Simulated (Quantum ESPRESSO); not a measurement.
# How the smearing moves the magnetism of PrIn, part 2 of 3

Aim: see how far moments and order energies of PrIn move with the smearing, and what each rung costs.

Quantum ESPRESSO 7.5; PBE; plane waves with SSSP 1.3 efficiency PBE potentials, no spin-orbit coupling (settings of the first rung).

So far, largest spin moment in the atom's sphere (μB): step 2 (rung 1, start ferro +) 2.24; step 3 (rung 1, start antiferro q=(0,1/2,1/2) +-) 2.25; step 4 (rung 2, start ferro +) 2.34; step 5 (rung 2, start antiferro q=(0,1/2,1/2) +-) 2.29; step 6 (rung 3, start ferro +) 2.38.

## 7. Rung 3, start antiferro q=(0,1/2,1/2) +-

Contents of pw.in:

```
&CONTROL
  calculation = 'scf'
  prefix = 'pwscf'
  outdir = './tmp'
  pseudo_dir = './pseudo'
  disk_io = 'nowf'
  tprnfor = .true.
  tstress = .true.
/
&SYSTEM
  ibrav = 0
  celldm(1) = 8
  nat = 4
  ntyp = 3
  ecutwfc = 50
  ecutrho = 400
  nbnd = 35
  occupations = 'smearing'
  smearing = 'fd'
  degauss = 0.00183747
  nspin = 2
  starting_magnetization(1) = 0.1538
  starting_magnetization(2) = -0.1538
  starting_magnetization(3) = 0
/
&ELECTRONS
  conv_thr = 8d-09
  electron_maxstep = 150
  mixing_beta = 0.3
/
ATOMIC_SPECIES
Pr1   140.9077 Pr.paw.z_13.atompaw.wentzcovitch.v1.2.upf
Pr2   140.9077 Pr.paw.z_13.atompaw.wentzcovitch.v1.2.upf
In    114.8180 In.pbe-dn-rrkjus_psl.0.2.2.UPF
CELL_PARAMETERS alat
   0.9209415555110    0.0000000000000    0.0000000000000
   0.0000000000000    1.8418831110221    0.0000000000000
   0.0000000000000    0.9209415555110    0.9209415555110
ATOMIC_POSITIONS crystal
Pr1     0.5000000000    0.0000000000    0.5000000000
Pr2     0.5000000000    0.5000000000    0.5000000000
In      0.0000000000    0.0000000000    0.0000000000
In      0.0000000000    0.5000000000    0.0000000000
K_POINTS automatic
8 4 8 0 0 0
```

The run is started by

```sh
$ OMP_NUM_THREADS=1 mpirun -n 4 pw.x -nk 4 -in pw.in > pw.out
```

The program printed:

```text
     [... lines left out ...]
Program PWSCF v.7.5 starts
     [... lines left out ...]
     number of atoms/cell      =            4
     [... lines left out ...]
     number of electrons       =        52.00
     number of Kohn-Sham states=           35
     kinetic-energy cutoff     =      50.0000  Ry
     charge density cutoff     =     400.0000  Ry
     scf convergence threshold =      8.0E-09
     [... lines left out ...]
     16 Sym. Ops., with inversion, found ( 8 have fractional translation)
     [... lines left out ...]
     number of k points=    45  Fermi-Dirac smearing, width (Ry)=  0.0018
     [... lines left out ...]
     iteration # 52     ecut=    50.00 Ry     beta= 0.30
     [... lines left out ...]
     Magnetic moment per site  (integrated on atomic sphere of radius R)
     atom   1 (R=0.329)  charge= 10.9378  magn=  2.2958
     atom   2 (R=0.329)  charge= 10.9317  magn= -2.2505
     atom   3 (R=0.329)  charge= 12.0559  magn=  0.0040
     atom   4 (R=0.329)  charge= 12.0559  magn=  0.0040
     [... lines left out ...]
     the Fermi energy is    11.1885 ev
!    total energy              =   -1306.49572260 Ry
     estimated scf accuracy    <          3.2E-09 Ry
     smearing contrib. (-TS)   =      -0.00564105 Ry
     [... lines left out ...]
     total magnetization       =     0.07 Bohr mag/cell
     absolute magnetization    =     4.97 Bohr mag/cell
     convergence has been achieved in  52 iterations
     [... lines left out ...]
     Total force =     0.000000     Total SCF correction =     0.000000
     [... lines left out ...]
          total   stress  (Ry/bohr**3)                   (kbar)     P=       -0.13
     [... lines left out ...]
```

The job ended after 9.2 min (4 MPI ranks of Intel Xeon Platinum 8375C at 2.90GHz (Ice Lake), shared host; peak memory 1.7 GiB).

Read from the output:

| Item | Value |
| --- | --- |
| magnetization | 0.073 μB |
| final state | antiferromagnetic |
| largest moment | 2.296 μB |

## 8. Rung 4, start ferro +

Contents of pw.in:

```
&CONTROL
  calculation = 'scf'
  prefix = 'pwscf'
  outdir = './tmp'
  pseudo_dir = './pseudo'
  disk_io = 'nowf'
  tprnfor = .true.
  tstress = .true.
/
&SYSTEM
  ibrav = 0
  celldm(1) = 8
  nat = 2
  ntyp = 2
  ecutwfc = 50
  ecutrho = 400
  nbnd = 21
  occupations = 'smearing'
  smearing = 'gaussian'
  degauss = 0.00999582
  nspin = 2
  starting_magnetization(1) = 0.1538
  starting_magnetization(2) = 0
/
&ELECTRONS
  conv_thr = 4d-09
  electron_maxstep = 150
  mixing_beta = 0.3
/
ATOMIC_SPECIES
Pr    140.9077 Pr.paw.z_13.atompaw.wentzcovitch.v1.2.upf
In    114.8180 In.pbe-dn-rrkjus_psl.0.2.2.UPF
CELL_PARAMETERS alat
   0.9209415555110    0.0000000000000    0.0000000000000
   0.0000000000000    0.9209415555110    0.0000000000000
   0.0000000000000    0.0000000000000    0.9209415555110
ATOMIC_POSITIONS crystal
Pr      0.5000000000    0.5000000000    0.5000000000
In      0.0000000000    0.0000000000    0.0000000000
K_POINTS automatic
8 8 8 0 0 0
```

The program printed:

```text
     [... lines left out ...]
Program PWSCF v.7.5 starts
     [... lines left out ...]
     number of atoms/cell      =            2
     [... lines left out ...]
     number of electrons       =        26.00
     number of Kohn-Sham states=           21
     kinetic-energy cutoff     =      50.0000  Ry
     charge density cutoff     =     400.0000  Ry
     scf convergence threshold =      4.0E-09
     [... lines left out ...]
     48 Sym. Ops., with inversion, found
     [... lines left out ...]
     number of k points=    35  Gaussian smearing, width (Ry)=  0.0100
     [... lines left out ...]
     iteration # 19     ecut=    50.00 Ry     beta= 0.30
     [... lines left out ...]
     Magnetic moment per site  (integrated on atomic sphere of radius R)
     atom   1 (R=0.329)  charge= 10.9406  magn=  2.3686
     atom   2 (R=0.329)  charge= 12.0541  magn=  0.0353
     [... lines left out ...]
     the Fermi energy is    11.2336 ev
!    total energy              =    -653.25061163 Ry
     estimated scf accuracy    <          5.7E-10 Ry
     smearing contrib. (-TS)   =      -0.00836618 Ry
     [... lines left out ...]
     total magnetization       =     2.68 Bohr mag/cell
     absolute magnetization    =     2.68 Bohr mag/cell
     convergence has been achieved in  19 iterations
     [... lines left out ...]
     Total force =     0.000000     Total SCF correction =     0.000000
     [... lines left out ...]
          total   stress  (Ry/bohr**3)                   (kbar)     P=       -0.23
     [... lines left out ...]
```

Elapsed: 73 s, on 4 MPI ranks; peak memory 0.86 GiB.

This step gave:

```yaml
magnetization: 2.675 μB
final_state: ferromagnetic
largest_moment: 2.369 μB
```

## 9. Rung 4, start antiferro q=(0,1/2,1/2) +-

Contents of pw.in:

```
&CONTROL
  calculation = 'scf'
  prefix = 'pwscf'
  outdir = './tmp'
  pseudo_dir = './pseudo'
  disk_io = 'nowf'
  tprnfor = .true.
  tstress = .true.
/
&SYSTEM
  ibrav = 0
  celldm(1) = 8
  nat = 4
  ntyp = 3
  ecutwfc = 50
  ecutrho = 400
  nbnd = 35
  occupations = 'smearing'
  smearing = 'gaussian'
  degauss = 0.00999582
  nspin = 2
  starting_magnetization(1) = 0.1538
  starting_magnetization(2) = -0.1538
  starting_magnetization(3) = 0
/
&ELECTRONS
  conv_thr = 8d-09
  electron_maxstep = 150
  mixing_beta = 0.3
/
ATOMIC_SPECIES
Pr1   140.9077 Pr.paw.z_13.atompaw.wentzcovitch.v1.2.upf
Pr2   140.9077 Pr.paw.z_13.atompaw.wentzcovitch.v1.2.upf
In    114.8180 In.pbe-dn-rrkjus_psl.0.2.2.UPF
CELL_PARAMETERS alat
   0.9209415555110    0.0000000000000    0.0000000000000
   0.0000000000000    1.8418831110221    0.0000000000000
   0.0000000000000    0.9209415555110    0.9209415555110
ATOMIC_POSITIONS crystal
Pr1     0.5000000000    0.0000000000    0.5000000000
Pr2     0.5000000000    0.5000000000    0.5000000000
In      0.0000000000    0.0000000000    0.0000000000
In      0.0000000000    0.5000000000    0.0000000000
K_POINTS automatic
8 4 8 0 0 0
```

The program printed:

```text
     [... lines left out ...]
Program PWSCF v.7.5 starts
     [... lines left out ...]
     number of atoms/cell      =            4
     [... lines left out ...]
     number of electrons       =        52.00
     number of Kohn-Sham states=           35
     kinetic-energy cutoff     =      50.0000  Ry
     charge density cutoff     =     400.0000  Ry
     scf convergence threshold =      8.0E-09
     [... lines left out ...]
     16 Sym. Ops., with inversion, found ( 8 have fractional translation)
     [... lines left out ...]
     number of k points=    45  Gaussian smearing, width (Ry)=  0.0100
     [... lines left out ...]
     iteration # 45     ecut=    50.00 Ry     beta= 0.30
     [... lines left out ...]
     Magnetic moment per site  (integrated on atomic sphere of radius R)
     atom   1 (R=0.329)  charge= 10.9365  magn=  2.2963
     atom   2 (R=0.329)  charge= 10.9353  magn= -2.2755
     atom   3 (R=0.329)  charge= 12.0538  magn=  0.0003
     atom   4 (R=0.329)  charge= 12.0538  magn=  0.0003
     [... lines left out ...]
     the Fermi energy is    11.2031 ev
!    total energy              =   -1306.50095463 Ry
     estimated scf accuracy    <          3.8E-09 Ry
     smearing contrib. (-TS)   =      -0.01562443 Ry
     [... lines left out ...]
     total magnetization       =     0.05 Bohr mag/cell
     absolute magnetization    =     5.05 Bohr mag/cell
     convergence has been achieved in  45 iterations
     [... lines left out ...]
     Total force =     0.000000     Total SCF correction =     0.000000
     [... lines left out ...]
          total   stress  (Ry/bohr**3)                   (kbar)     P=       -1.32
     [... lines left out ...]
```

Run time: 9.3 min. Hardware: 4 MPI ranks; peak memory 1.7 GiB.

Read from the output:

```
magnetization  : 0.049 μB
final state    : antiferromagnetic
largest moment : 2.296 μB
```

## 10. Rung 5, start ferro +

Contents of pw.in:

```
&CONTROL
  calculation = 'scf'
  prefix = 'pwscf'
  outdir = './tmp'
  pseudo_dir = './pseudo'
  disk_io = 'nowf'
  tprnfor = .true.
  tstress = .true.
/
&SYSTEM
  ibrav = 0
  celldm(1) = 8
  nat = 2
  ntyp = 2
  ecutwfc = 50
  ecutrho = 400
  nbnd = 21
  occupations = 'smearing'
  smearing = 'mp'
  degauss = 0.01469973
  nspin = 2
  starting_magnetization(1) = 0.1538
  starting_magnetization(2) = 0
/
&ELECTRONS
  conv_thr = 4d-09
  electron_maxstep = 150
  mixing_beta = 0.3
/
ATOMIC_SPECIES
Pr    140.9077 Pr.paw.z_13.atompaw.wentzcovitch.v1.2.upf
In    114.8180 In.pbe-dn-rrkjus_psl.0.2.2.UPF
CELL_PARAMETERS alat
   0.9209415555110    0.0000000000000    0.0000000000000
   0.0000000000000    0.9209415555110    0.0000000000000
   0.0000000000000    0.0000000000000    0.9209415555110
ATOMIC_POSITIONS crystal
Pr      0.5000000000    0.5000000000    0.5000000000
In      0.0000000000    0.0000000000    0.0000000000
K_POINTS automatic
8 8 8 0 0 0
```

The program printed:

```text
     [... lines left out ...]
Program PWSCF v.7.5 starts
     [... lines left out ...]
     number of atoms/cell      =            2
     [... lines left out ...]
     number of electrons       =        26.00
     number of Kohn-Sham states=           21
     kinetic-energy cutoff     =      50.0000  Ry
     charge density cutoff     =     400.0000  Ry
     scf convergence threshold =      4.0E-09
     [... lines left out ...]
     48 Sym. Ops., with inversion, found
     [... lines left out ...]
     number of k points=    35  Methfessel-Paxton smearing, width (Ry)=  0.0147
     [... lines left out ...]
     iteration # 19     ecut=    50.00 Ry     beta= 0.30
     [... lines left out ...]
     Magnetic moment per site  (integrated on atomic sphere of radius R)
     atom   1 (R=0.329)  charge= 10.9404  magn=  2.3757
     atom   2 (R=0.329)  charge= 12.0544  magn=  0.0370
     [... lines left out ...]
     the Fermi energy is    11.2302 ev
!    total energy              =    -653.24779787 Ry
     estimated scf accuracy    <          8.8E-10 Ry
     smearing contrib. (-TS)   =      -0.00436704 Ry
     [... lines left out ...]
     total magnetization       =     2.69 Bohr mag/cell
     absolute magnetization    =     2.69 Bohr mag/cell
     convergence has been achieved in  19 iterations
     [... lines left out ...]
     Total force =     0.000000     Total SCF correction =     0.000000
     [... lines left out ...]
          total   stress  (Ry/bohr**3)                   (kbar)     P=       -0.13
     [... lines left out ...]
```

Elapsed: 48 s, on 4 MPI ranks; peak memory 0.86 GiB.

Numbers from this step:

| Item | Value |
| --- | --- |
| magnetization | 2.691 μB |
| final state | ferromagnetic |
| largest moment | 2.376 μB |

## 11. Rung 5, start antiferro q=(0,1/2,1/2) +-

Contents of pw.in:

```
&CONTROL
  calculation = 'scf'
  prefix = 'pwscf'
  outdir = './tmp'
  pseudo_dir = './pseudo'
  disk_io = 'nowf'
  tprnfor = .true.
  tstress = .true.
/
&SYSTEM
  ibrav = 0
  celldm(1) = 8
  nat = 4
  ntyp = 3
  ecutwfc = 50
  ecutrho = 400
  nbnd = 35
  occupations = 'smearing'
  smearing = 'mp'
  degauss = 0.01469973
  nspin = 2
  starting_magnetization(1) = 0.1538
  starting_magnetization(2) = -0.1538
  starting_magnetization(3) = 0
/
&ELECTRONS
  conv_thr = 8d-09
  electron_maxstep = 150
  mixing_beta = 0.3
/
ATOMIC_SPECIES
Pr1   140.9077 Pr.paw.z_13.atompaw.wentzcovitch.v1.2.upf
Pr2   140.9077 Pr.paw.z_13.atompaw.wentzcovitch.v1.2.upf
In    114.8180 In.pbe-dn-rrkjus_psl.0.2.2.UPF
CELL_PARAMETERS alat
   0.9209415555110    0.0000000000000    0.0000000000000
   0.0000000000000    1.8418831110221    0.0000000000000
   0.0000000000000    0.9209415555110    0.9209415555110
ATOMIC_POSITIONS crystal
Pr1     0.5000000000    0.0000000000    0.5000000000
Pr2     0.5000000000    0.5000000000    0.5000000000
In      0.0000000000    0.0000000000    0.0000000000
In      0.0000000000    0.5000000000    0.0000000000
K_POINTS automatic
8 4 8 0 0 0
```

The program printed:

```text
     [... lines left out ...]
Program PWSCF v.7.5 starts
     [... lines left out ...]
     number of atoms/cell      =            4
     [... lines left out ...]
     number of electrons       =        52.00
     number of Kohn-Sham states=           35
     kinetic-energy cutoff     =      50.0000  Ry
     charge density cutoff     =     400.0000  Ry
     scf convergence threshold =      8.0E-09
     [... lines left out ...]
     16 Sym. Ops., with inversion, found ( 8 have fractional translation)
     [... lines left out ...]
     number of k points=    45  Methfessel-Paxton smearing, width (Ry)=  0.0147
     [... lines left out ...]
     iteration # 54     ecut=    50.00 Ry     beta= 0.30
     [... lines left out ...]
     Magnetic moment per site  (integrated on atomic sphere of radius R)
     atom   1 (R=0.329)  charge= 10.9363  magn=  2.2972
     atom   2 (R=0.329)  charge= 10.9363  magn= -2.2976
     atom   3 (R=0.329)  charge= 12.0541  magn=  0.0000
     atom   4 (R=0.329)  charge= 12.0541  magn=  0.0000
     [... lines left out ...]
     the Fermi energy is    11.1962 ev
!    total energy              =   -1306.49725501 Ry
     estimated scf accuracy    <          7.2E-10 Ry
     smearing contrib. (-TS)   =      -0.00484496 Ry
     [... lines left out ...]
     total magnetization       =    -0.00 Bohr mag/cell
     absolute magnetization    =     5.10 Bohr mag/cell
     convergence has been achieved in  54 iterations
     [... lines left out ...]
     Total force =     0.000000     Total SCF correction =     0.000000
     [... lines left out ...]
          total   stress  (Ry/bohr**3)                   (kbar)     P=       -1.19
     [... lines left out ...]
```

The job ended after 7.9 min (4 MPI ranks; peak memory 1.7 GiB; 32 min of CPU time).

Numbers from this step:

```
magnetization  : 0 μB
final state    : antiferromagnetic
largest moment : 2.298 μB
```

## 12. Rung 6, start ferro +

Contents of pw.in:

```
&CONTROL
  calculation = 'scf'
  prefix = 'pwscf'
  outdir = './tmp'
  pseudo_dir = './pseudo'
  disk_io = 'nowf'
  tprnfor = .true.
  tstress = .true.
/
&SYSTEM
  ibrav = 0
  celldm(1) = 8
  nat = 2
  ntyp = 2
  ecutwfc = 50
  ecutrho = 400
  nbnd = 21
  occupations = 'smearing'
  smearing = 'mv'
  degauss = 0.01469973
  nspin = 2
  starting_magnetization(1) = 0.1538
  starting_magnetization(2) = 0
/
&ELECTRONS
  conv_thr = 4d-09
  electron_maxstep = 150
  mixing_beta = 0.3
/
ATOMIC_SPECIES
Pr    140.9077 Pr.paw.z_13.atompaw.wentzcovitch.v1.2.upf
In    114.8180 In.pbe-dn-rrkjus_psl.0.2.2.UPF
CELL_PARAMETERS alat
   0.9209415555110    0.0000000000000    0.0000000000000
   0.0000000000000    0.9209415555110    0.0000000000000
   0.0000000000000    0.0000000000000    0.9209415555110
ATOMIC_POSITIONS crystal
Pr      0.5000000000    0.5000000000    0.5000000000
In      0.0000000000    0.0000000000    0.0000000000
K_POINTS automatic
8 8 8 0 0 0
```

The program printed:

```text
     [... lines left out ...]
Program PWSCF v.7.5 starts
     [... lines left out ...]
     number of atoms/cell      =            2
     [... lines left out ...]
     number of electrons       =        26.00
     number of Kohn-Sham states=           21
     kinetic-energy cutoff     =      50.0000  Ry
     charge density cutoff     =     400.0000  Ry
     scf convergence threshold =      4.0E-09
     [... lines left out ...]
     48 Sym. Ops., with inversion, found
     [... lines left out ...]
     number of k points=    35  Marzari-Vanderbilt smearing, width (Ry)=  0.0147
     [... lines left out ...]
     iteration # 18     ecut=    50.00 Ry     beta= 0.30
     [... lines left out ...]
     Magnetic moment per site  (integrated on atomic sphere of radius R)
     atom   1 (R=0.329)  charge= 10.9384  magn=  2.3576
     atom   2 (R=0.329)  charge= 12.0551  magn=  0.0350
     [... lines left out ...]
     the Fermi energy is    11.2282 ev
!    total energy              =    -653.24840653 Ry
     estimated scf accuracy    <          2.6E-10 Ry
     smearing contrib. (-TS)   =      -0.00438454 Ry
     [... lines left out ...]
     total magnetization       =     2.66 Bohr mag/cell
     absolute magnetization    =     2.66 Bohr mag/cell
     convergence has been achieved in  18 iterations
     [... lines left out ...]
     Total force =     0.000000     Total SCF correction =     0.000000
     [... lines left out ...]
          total   stress  (Ry/bohr**3)                   (kbar)     P=       -0.61
     [... lines left out ...]
```

Run time: 45 s. Hardware: 4 MPI ranks; peak memory 0.87 GiB.

Read from the output:

```yaml
magnetization: 2.657 μB
final_state: ferromagnetic
largest_moment: 2.358 μB
```

## 13. Rung 6, start antiferro q=(0,1/2,1/2) +-

Contents of pw.in:

```
&CONTROL
  calculation = 'scf'
  prefix = 'pwscf'
  outdir = './tmp'
  pseudo_dir = './pseudo'
  disk_io = 'nowf'
  tprnfor = .true.
  tstress = .true.
/
&SYSTEM
  ibrav = 0
  celldm(1) = 8
  nat = 4
  ntyp = 3
  ecutwfc = 50
  ecutrho = 400
  nbnd = 35
  occupations = 'smearing'
  smearing = 'mv'
  degauss = 0.01469973
  nspin = 2
  starting_magnetization(1) = 0.1538
  starting_magnetization(2) = -0.1538
  starting_magnetization(3) = 0
/
&ELECTRONS
  conv_thr = 8d-09
  electron_maxstep = 150
  mixing_beta = 0.3
/
ATOMIC_SPECIES
Pr1   140.9077 Pr.paw.z_13.atompaw.wentzcovitch.v1.2.upf
Pr2   140.9077 Pr.paw.z_13.atompaw.wentzcovitch.v1.2.upf
In    114.8180 In.pbe-dn-rrkjus_psl.0.2.2.UPF
CELL_PARAMETERS alat
   0.9209415555110    0.0000000000000    0.0000000000000
   0.0000000000000    1.8418831110221    0.0000000000000
   0.0000000000000    0.9209415555110    0.9209415555110
ATOMIC_POSITIONS crystal
Pr1     0.5000000000    0.0000000000    0.5000000000
Pr2     0.5000000000    0.5000000000    0.5000000000
In      0.0000000000    0.0000000000    0.0000000000
In      0.0000000000    0.5000000000    0.0000000000
K_POINTS automatic
8 4 8 0 0 0
```

The program printed:

```text
     [... lines left out ...]
Program PWSCF v.7.5 starts
     [... lines left out ...]
     number of atoms/cell      =            4
     [... lines left out ...]
     number of electrons       =        52.00
     number of Kohn-Sham states=           35
     kinetic-energy cutoff     =      50.0000  Ry
     charge density cutoff     =     400.0000  Ry
     scf convergence threshold =      8.0E-09
     [... lines left out ...]
     16 Sym. Ops., with inversion, found ( 8 have fractional translation)
     [... lines left out ...]
     number of k points=    45  Marzari-Vanderbilt smearing, width (Ry)=  0.0147
     [... lines left out ...]
     iteration # 71     ecut=    50.00 Ry     beta= 0.30
     [... lines left out ...]
     Magnetic moment per site  (integrated on atomic sphere of radius R)
     atom   1 (R=0.329)  charge= 10.9338  magn=  2.2760
     atom   2 (R=0.329)  charge= 10.9347  magn= -2.2918
     atom   3 (R=0.329)  charge= 12.0546  magn=  0.0003
     atom   4 (R=0.329)  charge= 12.0546  magn=  0.0003
     [... lines left out ...]
     the Fermi energy is    11.2087 ev
!    total energy              =   -1306.49621929 Ry
     estimated scf accuracy    <          8.1E-10 Ry
     smearing contrib. (-TS)   =      -0.00786091 Ry
     [... lines left out ...]
     total magnetization       =    -0.04 Bohr mag/cell
     absolute magnetization    =     5.05 Bohr mag/cell
     convergence has been achieved in  71 iterations
     [... lines left out ...]
     Total force =     0.000000     Total SCF correction =     0.000000
     [... lines left out ...]
          total   stress  (Ry/bohr**3)                   (kbar)     P=       -1.11
     [... lines left out ...]
```

Run time: 11 min. Hardware: 4 MPI ranks; peak memory 1.7 GiB; 45 min of CPU time.

This step gave:

- magnetization: -0.038 μB
- final state: antiferromagnetic
- largest moment: 2.292 μB

[end of part 2 of 3]

[Logs and program files are shortened in this print: banners, set-up blocks, solver, clock and traceback lines can be left out without a mark of their own.]

[Logs are printed without paths, hosts, clocks, repeated set-up lines and the standing remarks that a program may print on its own settings, such as how far it seeks lower states.]

[Hosts, paths, dates, database ids (printed as entryN), source tags and the programs' standing remarks are cut or masked in the printed files.]

[Where a cell is said to come from a database of computed structures, the database is the Materials Project.]
